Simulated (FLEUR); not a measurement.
# How all numerical settings together moves the magnetism of BeCo

Aim: see how far the moments and order energies of BeCo move with all numerical settings together, and what each rung costs.

Calculated with FLEUR MaX-R8.1; PBE; all-electron FLAPW, Dirac cores, scalar-relativistic bands.

Report form: the programs' logs are mostly left out.

## (1) Starting point

The structure is cubic, space group Pm-3m (No. 221). The conventional cell has a = 2.606 Å, b = 2.606 Å, c = 2.606 Å, α = 90.00°, β = 90.00°, γ = 90.00°. Nearest to Be lie 8 Co at 2.26 Å. Nearest to Co lie 8 Be at 2.26 Å. Farther neighbours are not listed.

Coordinates:

```cif
data_structure
_symmetry_space_group_name_H-M 'Pm-3m'
_symmetry_Int_Tables_number 221
_cell_length_a 2.6060
_cell_length_b 2.6060
_cell_length_c 2.6060
_cell_angle_alpha 90.000
_cell_angle_beta 90.000
_cell_angle_gamma 90.000
_cell_volume 17.70
loop_
_atom_site_label
_atom_site_type_symbol
_atom_site_symmetry_multiplicity
_atom_site_Wyckoff_symbol
_atom_site_fract_x
_atom_site_fract_y
_atom_site_fract_z
_atom_site_occupancy
Be1 Be 1 a 0.00000 0.00000 0.00000 1
Co1 Co 1 b 0.50000 0.50000 0.50000 1
```

## (2) Rung 1 (Kmax 2.6 1/bohr, mesh 4×4×4), start ferro +

Kmax, the angular cutoffs and the mesh rise along the ladder, not all at every rung.

inpgen writes inp.xml from crystal.txt; cutoffs, mixing, functional, smearing and local orbitals are then set in the file. The k list default-1 (kpts.xml, not shown) is a Γ-centred 4×4×4 mesh; where the ranks do not divide the number of points, some are split in two of half the weight.

Input file inp.xml:

```
<?xml version="1.0" encoding="UTF-8" standalone="no"?>
<fleurInput fleurInputVersion="0.39">
   <comment>
      BeCo
   </comment>
   <calculationSetup>
      <cutoffs Kmax="2.6" Gmax="7.8" GmaxXC="7.8" numbands="0"/>
      <scfLoop itmax="90" minDistance="0.00002" maxIterBroyd="15" imix="Anderson" alpha="0.05" precondParam="0.0" spinf="2.0" sdNocoIR="T"/>
      <coreElectrons ctail="T" frcor="F" kcrel="0" coretail_lmax="0"/>
      <xcFunctional name="pbe" relativisticCorrections="F"/>
      <magnetism jspins="2"/>
      <soc l_soc="F" theta="0.0" phi="0.0" spav="F"/>
      <expertModes spex="0" secvar="F"/>
      <geometryOptimization l_f="F" forcealpha="1.0" forcemix="BFGS" epsdisp="0.00001" epsforce="0.00001"/>
      <ldaU l_linMix="F" mixParam="0.05" spinf="1.0"/>
   </calculationSetup>
   <cell>
      <bzIntegration valenceElectrons="19.0" mode="hist" fermiSmearingEnergy="0.00183747">
         <kPointListSelection listName="default-1"/>
         <xi:include xmlns:xi="http://www.w3.org/2001/XInclude" href="kpts.xml"> </xi:include>
      </bzIntegration>
      <xi:include xmlns:xi="http://www.w3.org/2001/XInclude" href="sym.xml"> </xi:include>
      <bulkLattice scale="1.0">
         <bravaisMatrix>
            <row-1>    4.9246262807075993     0.0000000000000000     0.0000000000000000</row-1>
            <row-2>    0.0000000000000000     4.9246262807075993     0.0000000000000000</row-2>
            <row-3>    0.0000000000000000     0.0000000000000000     4.9246262807075993</row-3>
         </bravaisMatrix>
      </bulkLattice>
   </cell>
   <atomSpecies>
      <species name="Beryllium (Be)" element="Be" atomicNumber="4">
         <mtSphere radius="1.5" gridPoints="497" logIncrement="0.02"/>
         <atomicCutoffs lmax="6" lnonsphr="4"/>
         <electronConfig flipSpins="F">
            <coreConfig>(1s1/2)</coreConfig>
            <valenceConfig>(2s1/2)</valenceConfig>
         </electronConfig>
         <energyParameters s="2" p="2" d="3" f="4"/>
      </species>
      <species name="Cobalt (Co2.001" element="Co" atomicNumber="27">
         <mtSphere radius="2.4" gridPoints="793" logIncrement="0.015"/>
         <atomicCutoffs lmax="6" lnonsphr="4"/>
         <electronConfig flipSpins="F">
            <coreConfig>(1s1/2) (2s1/2) (2p1/2) (2p3/2)</coreConfig>
            <valenceConfig>(3s1/2) (3p1/2) (3p3/2) (4s1/2) (3d3/2) (3d5/2)</valenceConfig>
            <stateOccupation state="(3d3/2)" spinUp="1.5005" spinDown="1.2995"/>
            <stateOccupation state="(3d5/2)" spinUp="3.0" spinDown="1.2"/>
         </electronConfig>
         <energyParameters s="4" p="4" d="3" f="4"/>
         <lo type="SCLO" l="0" n="3" eDeriv="0"/>
         <lo type="SCLO" l="1" n="3" eDeriv="0"/>
      </species>
   </atomSpecies>
   <atomGroups>
      <atomGroup species="Beryllium (Be)">
         <relPos label="                   1">.0000000000 .0000000000 .0000000000</relPos>
         <force calculate="T" relaxXYZ="TTT"/>
      </atomGroup>
      <atomGroup species="Cobalt (Co2.001">
         <relPos label="                   2">1.000/2.000 1.000/2.000 1.000/2.000</relPos>
         <force calculate="T" relaxXYZ="TTT"/>
      </atomGroup>
   </atomGroups>
   <output dos="F" band="F" slice="F">
      <bandDOS minEnergy="-.5*Htr" maxEnergy="0.5*Htr" sigma="0.015" storeEVData="T"/>
      <plotting iplot="0" polar="F">
         <plot TwoD="T" vec1="  1.0  0.0  0.0" vec2="  0.0  1.0  0.0" vec3="  0.0  0.0  1.0" zero="  0.0  0.0  0.0" file="plot"/>
      </plotting>
      <moessbauerParams electricFieldGradient="F" isomerShift="F" coreHyperfine="F" valenceHyperfine="F"/>
   </output>
</fleurInput>
```

Input file crystal.txt:

```
BeCo
&input film=F cartesian=F /
2.60600000000  0.00000000000  0.00000000000
0.00000000000  2.60600000000  0.00000000000
0.00000000000  0.00000000000  2.60600000000
1.8897261246
1.0 1.0 1.0

2
4 0.00000000000  0.00000000000  0.00000000000
27 0.50000000000  0.50000000000  0.50000000000 : 2.001

&kpt div1=4 div2=4 div3=4 gamma=T /
```

The run is started by

```console
$ OMP_NUM_THREADS=1 inpgen -f crystal.txt > inpgen.log  # inp.xml is then edited as shown
$ OMP_NUM_THREADS=1 mpirun -n 4 fleur_MPI > fleur.log
```

The job ended after 5.5 s (4 MPI ranks of Intel Xeon Platinum 8488C (Sapphire Rapids), shared host; peak memory 0.19 GiB).

Numbers from this step:

```yaml
free_energy: -38318.8177 eV
program_s_band_gap_on_this_mesh_in_a_metal_only_a_level_spacing: 0.1660 eV
final_state: non-magnetic
```

After 29 cycles the seed has died away: no moment is left.

## (3) Rung 1 (Kmax 2.6 1/bohr, mesh 2×4×4), start antiferro q=(1/2,1/2,1/2) +-

The second start gives the energy difference between the two end states, the quantity that is followed up the ladder. Its q is in fractions of the primitive cell's reciprocal vectors.

The k list default-1 (kpts.xml, not shown) is a Γ-centred 2×4×4 mesh.

Changes to inp.xml since step 2:

```diff
@@ -17,3 +17,3 @@
    <cell>
-      <bzIntegration valenceElectrons="19.0" mode="hist" fermiSmearingEnergy="0.00183747">
+      <bzIntegration valenceElectrons="38.0" mode="hist" fermiSmearingEnergy="0.00183747">
          <kPointListSelection listName="default-1"/>
@@ -24,5 +24,5 @@
          <bravaisMatrix>
-            <row-1>    4.9246262807075993     0.0000000000000000     0.0000000000000000</row-1>
-            <row-2>    0.0000000000000000     4.9246262807075993     0.0000000000000000</row-2>
-            <row-3>    0.0000000000000000     0.0000000000000000     4.9246262807075993</row-3>
+            <row-1>    9.8492525614151987     0.0000000000000000     0.0000000000000000</row-1>
+            <row-2>    4.9246262807075993     4.9246262807075993     0.0000000000000000</row-2>
+            <row-3>    4.9246262807075993     0.0000000000000000     4.9246262807075993</row-3>
          </bravaisMatrix>
@@ -53,2 +53,15 @@
       </species>
+      <species name="Cobalt (Co-2.001" element="Co" atomicNumber="27">
+         <mtSphere radius="2.4" gridPoints="793" logIncrement="0.015"/>
+         <atomicCutoffs lmax="6" lnonsphr="4"/>
+         <electronConfig flipSpins="F">
+            <coreConfig>(1s1/2) (2s1/2) (2p1/2) (2p3/2)</coreConfig>
+            <valenceConfig>(3s1/2) (3p1/2) (3p3/2) (4s1/2) (3d3/2) (3d5/2)</valenceConfig>
+            <stateOccupation state="(3d3/2)" spinUp="1.2995" spinDown="1.5005"/>
+            <stateOccupation state="(3d5/2)" spinUp="1.2" spinDown="3.0"/>
+         </electronConfig>
+         <energyParameters s="4" p="4" d="3" f="4"/>
+         <lo type="SCLO" l="0" n="3" eDeriv="0"/>
+         <lo type="SCLO" l="1" n="3" eDeriv="0"/>
+      </species>
    </atomSpecies>
@@ -56,3 +69,4 @@
       <atomGroup species="Beryllium (Be)">
-         <relPos label="                   1">.0000000000 .0000000000 .0000000000</relPos>
+         <relPos label="                   1">-1.000/4.000 .0000000000 .0000000000</relPos>
+         <relPos label="                   2">1.000/4.000 .0000000000 .0000000000</relPos>
          <force calculate="T" relaxXYZ="TTT"/>
@@ -60,3 +74,7 @@
       <atomGroup species="Cobalt (Co2.001">
-         <relPos label="                   2">1.000/2.000 1.000/2.000 1.000/2.000</relPos>
+         <relPos label="                   3">1.000/2.000 1.000/2.000 1.000/2.000</relPos>
+         <force calculate="T" relaxXYZ="TTT"/>
+      </atomGroup>
+      <atomGroup species="Cobalt (Co-2.001">
+         <relPos label="                   4">.0000000000 1.000/2.000 1.000/2.000</relPos>
          <force calculate="T" relaxXYZ="TTT"/>
```

Input file crystal.txt:

```
BeCo
&input film=F cartesian=F /
5.21200000000  0.00000000000  0.00000000000
2.60600000000  2.60600000000  0.00000000000
2.60600000000  0.00000000000  2.60600000000
1.8897261246
1.0 1.0 1.0

4
4 0.00000000000  0.00000000000  0.00000000000
4 0.50000000000  0.00000000000  0.00000000000
27 0.75000000000  0.50000000000  0.50000000000 : 2.001
27 0.25000000000  0.50000000000  0.50000000000 : -2.001

&kpt div1=2 div2=4 div3=4 gamma=T /
```

Wall time 6.5 s (4 MPI ranks); peak memory 0.21 GiB.

The spin moment in the muffin-tin sphere vanishes on all atoms.

Read from the output:

```yaml
free_energy: -76637.6355 eV
program_s_band_gap_on_this_mesh_in_a_metal_only_a_level_spacing: 1.49e-5 eV
final_state: non-magnetic
```

This start lies -0.1 meV a seeded atom from the first; its moments have collapsed.

## (4) Rung 2 (Kmax 3.2 1/bohr, mesh 8×8×8), start ferro +

The k list default-1 (kpts.xml, not shown) is a Γ-centred 8×8×8 mesh.

Input file inp.xml:

```
<?xml version="1.0" encoding="UTF-8" standalone="no"?>
<fleurInput fleurInputVersion="0.39">
   <comment>
      BeCo
   </comment>
   <calculationSetup>
      <cutoffs Kmax="3.2" Gmax="9.6" GmaxXC="9.6" numbands="0"/>
      <scfLoop itmax="90" minDistance="0.00002" maxIterBroyd="15" imix="Anderson" alpha="0.05" precondParam="0.0" spinf="2.0" sdNocoIR="T"/>
      <coreElectrons ctail="T" frcor="F" kcrel="0" coretail_lmax="0"/>
      <xcFunctional name="pbe" relativisticCorrections="F"/>
      <magnetism jspins="2"/>
      <soc l_soc="F" theta="0.0" phi="0.0" spav="F"/>
      <expertModes spex="0" secvar="F"/>
      <geometryOptimization l_f="F" forcealpha="1.0" forcemix="BFGS" epsdisp="0.00001" epsforce="0.00001"/>
      <ldaU l_linMix="F" mixParam="0.05" spinf="1.0"/>
   </calculationSetup>
   <cell>
      <bzIntegration valenceElectrons="19.0" mode="hist" fermiSmearingEnergy="0.00183747">
         <kPointListSelection listName="default-1"/>
         <xi:include xmlns:xi="http://www.w3.org/2001/XInclude" href="kpts.xml"> </xi:include>
      </bzIntegration>
      <xi:include xmlns:xi="http://www.w3.org/2001/XInclude" href="sym.xml"> </xi:include>
      <bulkLattice scale="1.0">
         <bravaisMatrix>
            <row-1>    4.9246262807075993     0.0000000000000000     0.0000000000000000</row-1>
            <row-2>    0.0000000000000000     4.9246262807075993     0.0000000000000000</row-2>
            <row-3>    0.0000000000000000     0.0000000000000000     4.9246262807075993</row-3>
         </bravaisMatrix>
      </bulkLattice>
   </cell>
   <atomSpecies>
      <species name="Beryllium (Be)" element="Be" atomicNumber="4">
         <mtSphere radius="1.5" gridPoints="497" logIncrement="0.02"/>
         <atomicCutoffs lmax="6" lnonsphr="6"/>
         <electronConfig flipSpins="F">
            <coreConfig>(1s1/2)</coreConfig>
            <valenceConfig>(2s1/2)</valenceConfig>
         </electronConfig>
         <energyParameters s="2" p="2" d="3" f="4"/>
      </species>
      <species name="Cobalt (Co2.001" element="Co" atomicNumber="27">
         <mtSphere radius="2.4" gridPoints="793" logIncrement="0.015"/>
         <atomicCutoffs lmax="6" lnonsphr="6"/>
         <electronConfig flipSpins="F">
            <coreConfig>(1s1/2) (2s1/2) (2p1/2) (2p3/2)</coreConfig>
            <valenceConfig>(3s1/2) (3p1/2) (3p3/2) (4s1/2) (3d3/2) (3d5/2)</valenceConfig>
            <stateOccupation state="(3d3/2)" spinUp="1.5005" spinDown="1.2995"/>
            <stateOccupation state="(3d5/2)" spinUp="3.0" spinDown="1.2"/>
         </electronConfig>
         <energyParameters s="4" p="4" d="3" f="4"/>
         <lo type="SCLO" l="0" n="3" eDeriv="0"/>
         <lo type="SCLO" l="1" n="3" eDeriv="0"/>
      </species>
   </atomSpecies>
   <atomGroups>
      <atomGroup species="Beryllium (Be)">
         <relPos label="                   1">.0000000000 .0000000000 .0000000000</relPos>
         <force calculate="T" relaxXYZ="TTT"/>
      </atomGroup>
      <atomGroup species="Cobalt (Co2.001">
         <relPos label="                   2">1.000/2.000 1.000/2.000 1.000/2.000</relPos>
         <force calculate="T" relaxXYZ="TTT"/>
      </atomGroup>
   </atomGroups>
   <output dos="F" band="F" slice="F">
      <bandDOS minEnergy="-.5*Htr" maxEnergy="0.5*Htr" sigma="0.015" storeEVData="T"/>
      <plotting iplot="0" polar="F">
         <plot TwoD="T" vec1="  1.0  0.0  0.0" vec2="  0.0  1.0  0.0" vec3="  0.0  0.0  1.0" zero="  0.0  0.0  0.0" file="plot"/>
      </plotting>
      <moessbauerParams electricFieldGradient="F" isomerShift="F" coreHyperfine="F" valenceHyperfine="F"/>
   </output>
</fleurInput>
```

Input file crystal.txt:

```
BeCo
&input film=F cartesian=F /
2.60600000000  0.00000000000  0.00000000000
0.00000000000  2.60600000000  0.00000000000
0.00000000000  0.00000000000  2.60600000000
1.8897261246
1.0 1.0 1.0

2
4 0.00000000000  0.00000000000  0.00000000000
27 0.50000000000  0.50000000000  0.50000000000 : 2.001

&kpt div1=8 div2=8 div3=8 gamma=T /
```

Run time: 6.2 s. Hardware: 4 MPI ranks; peak memory 0.21 GiB; 24 s of CPU time.

Numbers from this step:

| Item | Value |
| --- | --- |
| free energy | -38320.7753 eV |
| program's band gap on this mesh (in a metal only a level spacing) | 0.02768 eV |
| magnetization | 0.4029 μB |
| final state | ferromagnetic |
| largest moment | 0.4432 μB |

The largest moment moves by +0.44 μB from rung 1, at 1.2 times its CPU time.

## (5) Rung 2 (Kmax 3.2 1/bohr, mesh 4×8×8), start antiferro q=(1/2,1/2,1/2) +-

The k list default-1 (kpts.xml, not shown) is a Γ-centred 4×8×8 mesh.

Changes to inp.xml since step 4:

```diff
@@ -17,3 +17,3 @@
    <cell>
-      <bzIntegration valenceElectrons="19.0" mode="hist" fermiSmearingEnergy="0.00183747">
+      <bzIntegration valenceElectrons="38.0" mode="hist" fermiSmearingEnergy="0.00183747">
          <kPointListSelection listName="default-1"/>
@@ -24,5 +24,5 @@
          <bravaisMatrix>
-            <row-1>    4.9246262807075993     0.0000000000000000     0.0000000000000000</row-1>
-            <row-2>    0.0000000000000000     4.9246262807075993     0.0000000000000000</row-2>
-            <row-3>    0.0000000000000000     0.0000000000000000     4.9246262807075993</row-3>
+            <row-1>    9.8492525614151987     0.0000000000000000     0.0000000000000000</row-1>
+            <row-2>    4.9246262807075993     4.9246262807075993     0.0000000000000000</row-2>
+            <row-3>    4.9246262807075993     0.0000000000000000     4.9246262807075993</row-3>
          </bravaisMatrix>
@@ -53,2 +53,15 @@
       </species>
+      <species name="Cobalt (Co-2.001" element="Co" atomicNumber="27">
+         <mtSphere radius="2.4" gridPoints="793" logIncrement="0.015"/>
+         <atomicCutoffs lmax="6" lnonsphr="6"/>
+         <electronConfig flipSpins="F">
+            <coreConfig>(1s1/2) (2s1/2) (2p1/2) (2p3/2)</coreConfig>
+            <valenceConfig>(3s1/2) (3p1/2) (3p3/2) (4s1/2) (3d3/2) (3d5/2)</valenceConfig>
+            <stateOccupation state="(3d3/2)" spinUp="1.2995" spinDown="1.5005"/>
+            <stateOccupation state="(3d5/2)" spinUp="1.2" spinDown="3.0"/>
+         </electronConfig>
+         <energyParameters s="4" p="4" d="3" f="4"/>
+         <lo type="SCLO" l="0" n="3" eDeriv="0"/>
+         <lo type="SCLO" l="1" n="3" eDeriv="0"/>
+      </species>
    </atomSpecies>
@@ -56,3 +69,4 @@
       <atomGroup species="Beryllium (Be)">
-         <relPos label="                   1">.0000000000 .0000000000 .0000000000</relPos>
+         <relPos label="                   1">-1.000/4.000 .0000000000 .0000000000</relPos>
+         <relPos label="                   2">1.000/4.000 .0000000000 .0000000000</relPos>
          <force calculate="T" relaxXYZ="TTT"/>
@@ -60,3 +74,7 @@
       <atomGroup species="Cobalt (Co2.001">
-         <relPos label="                   2">1.000/2.000 1.000/2.000 1.000/2.000</relPos>
+         <relPos label="                   3">1.000/2.000 1.000/2.000 1.000/2.000</relPos>
+         <force calculate="T" relaxXYZ="TTT"/>
+      </atomGroup>
+      <atomGroup species="Cobalt (Co-2.001">
+         <relPos label="                   4">.0000000000 1.000/2.000 1.000/2.000</relPos>
          <force calculate="T" relaxXYZ="TTT"/>
```

Input file crystal.txt:

```
BeCo
&input film=F cartesian=F /
5.21200000000  0.00000000000  0.00000000000
2.60600000000  2.60600000000  0.00000000000
2.60600000000  0.00000000000  2.60600000000
1.8897261246
1.0 1.0 1.0

4
4 0.00000000000  0.00000000000  0.00000000000
4 0.50000000000  0.00000000000  0.00000000000
27 0.75000000000  0.50000000000  0.50000000000 : 2.001
27 0.25000000000  0.50000000000  0.50000000000 : -2.001

&kpt div1=4 div2=8 div3=8 gamma=T /
```

Wall time 14 s (4 MPI ranks); peak memory 0.25 GiB; 56 s of CPU time.

This step gave:

| Property | Result |
| --- | --- |
| free energy | -76641.5272 eV |
| program's band gap on this mesh (in a metal only a level spacing) | 1.20e-9 eV |
| final state | non-magnetic |

This start lies +11.7 meV a seeded atom from the first, a change of +11.8 meV since rung 1; its moments have collapsed.

(Continued in part 2 of 2.)

[Logs and program files are shortened in this print: banners, set-up blocks, solver, clock and traceback lines can be left out without a mark of their own.]

[Logs are printed without paths, hosts, clocks, repeated set-up lines and the standing remarks that a program may print on its own settings, such as how far it seeks lower states.]

[Hosts, paths, dates, database ids (printed as entryN), source tags and the programs' standing remarks are cut or masked in the printed files.]

[Where a cell is said to come from a database of computed structures, the database is the Materials Project.]
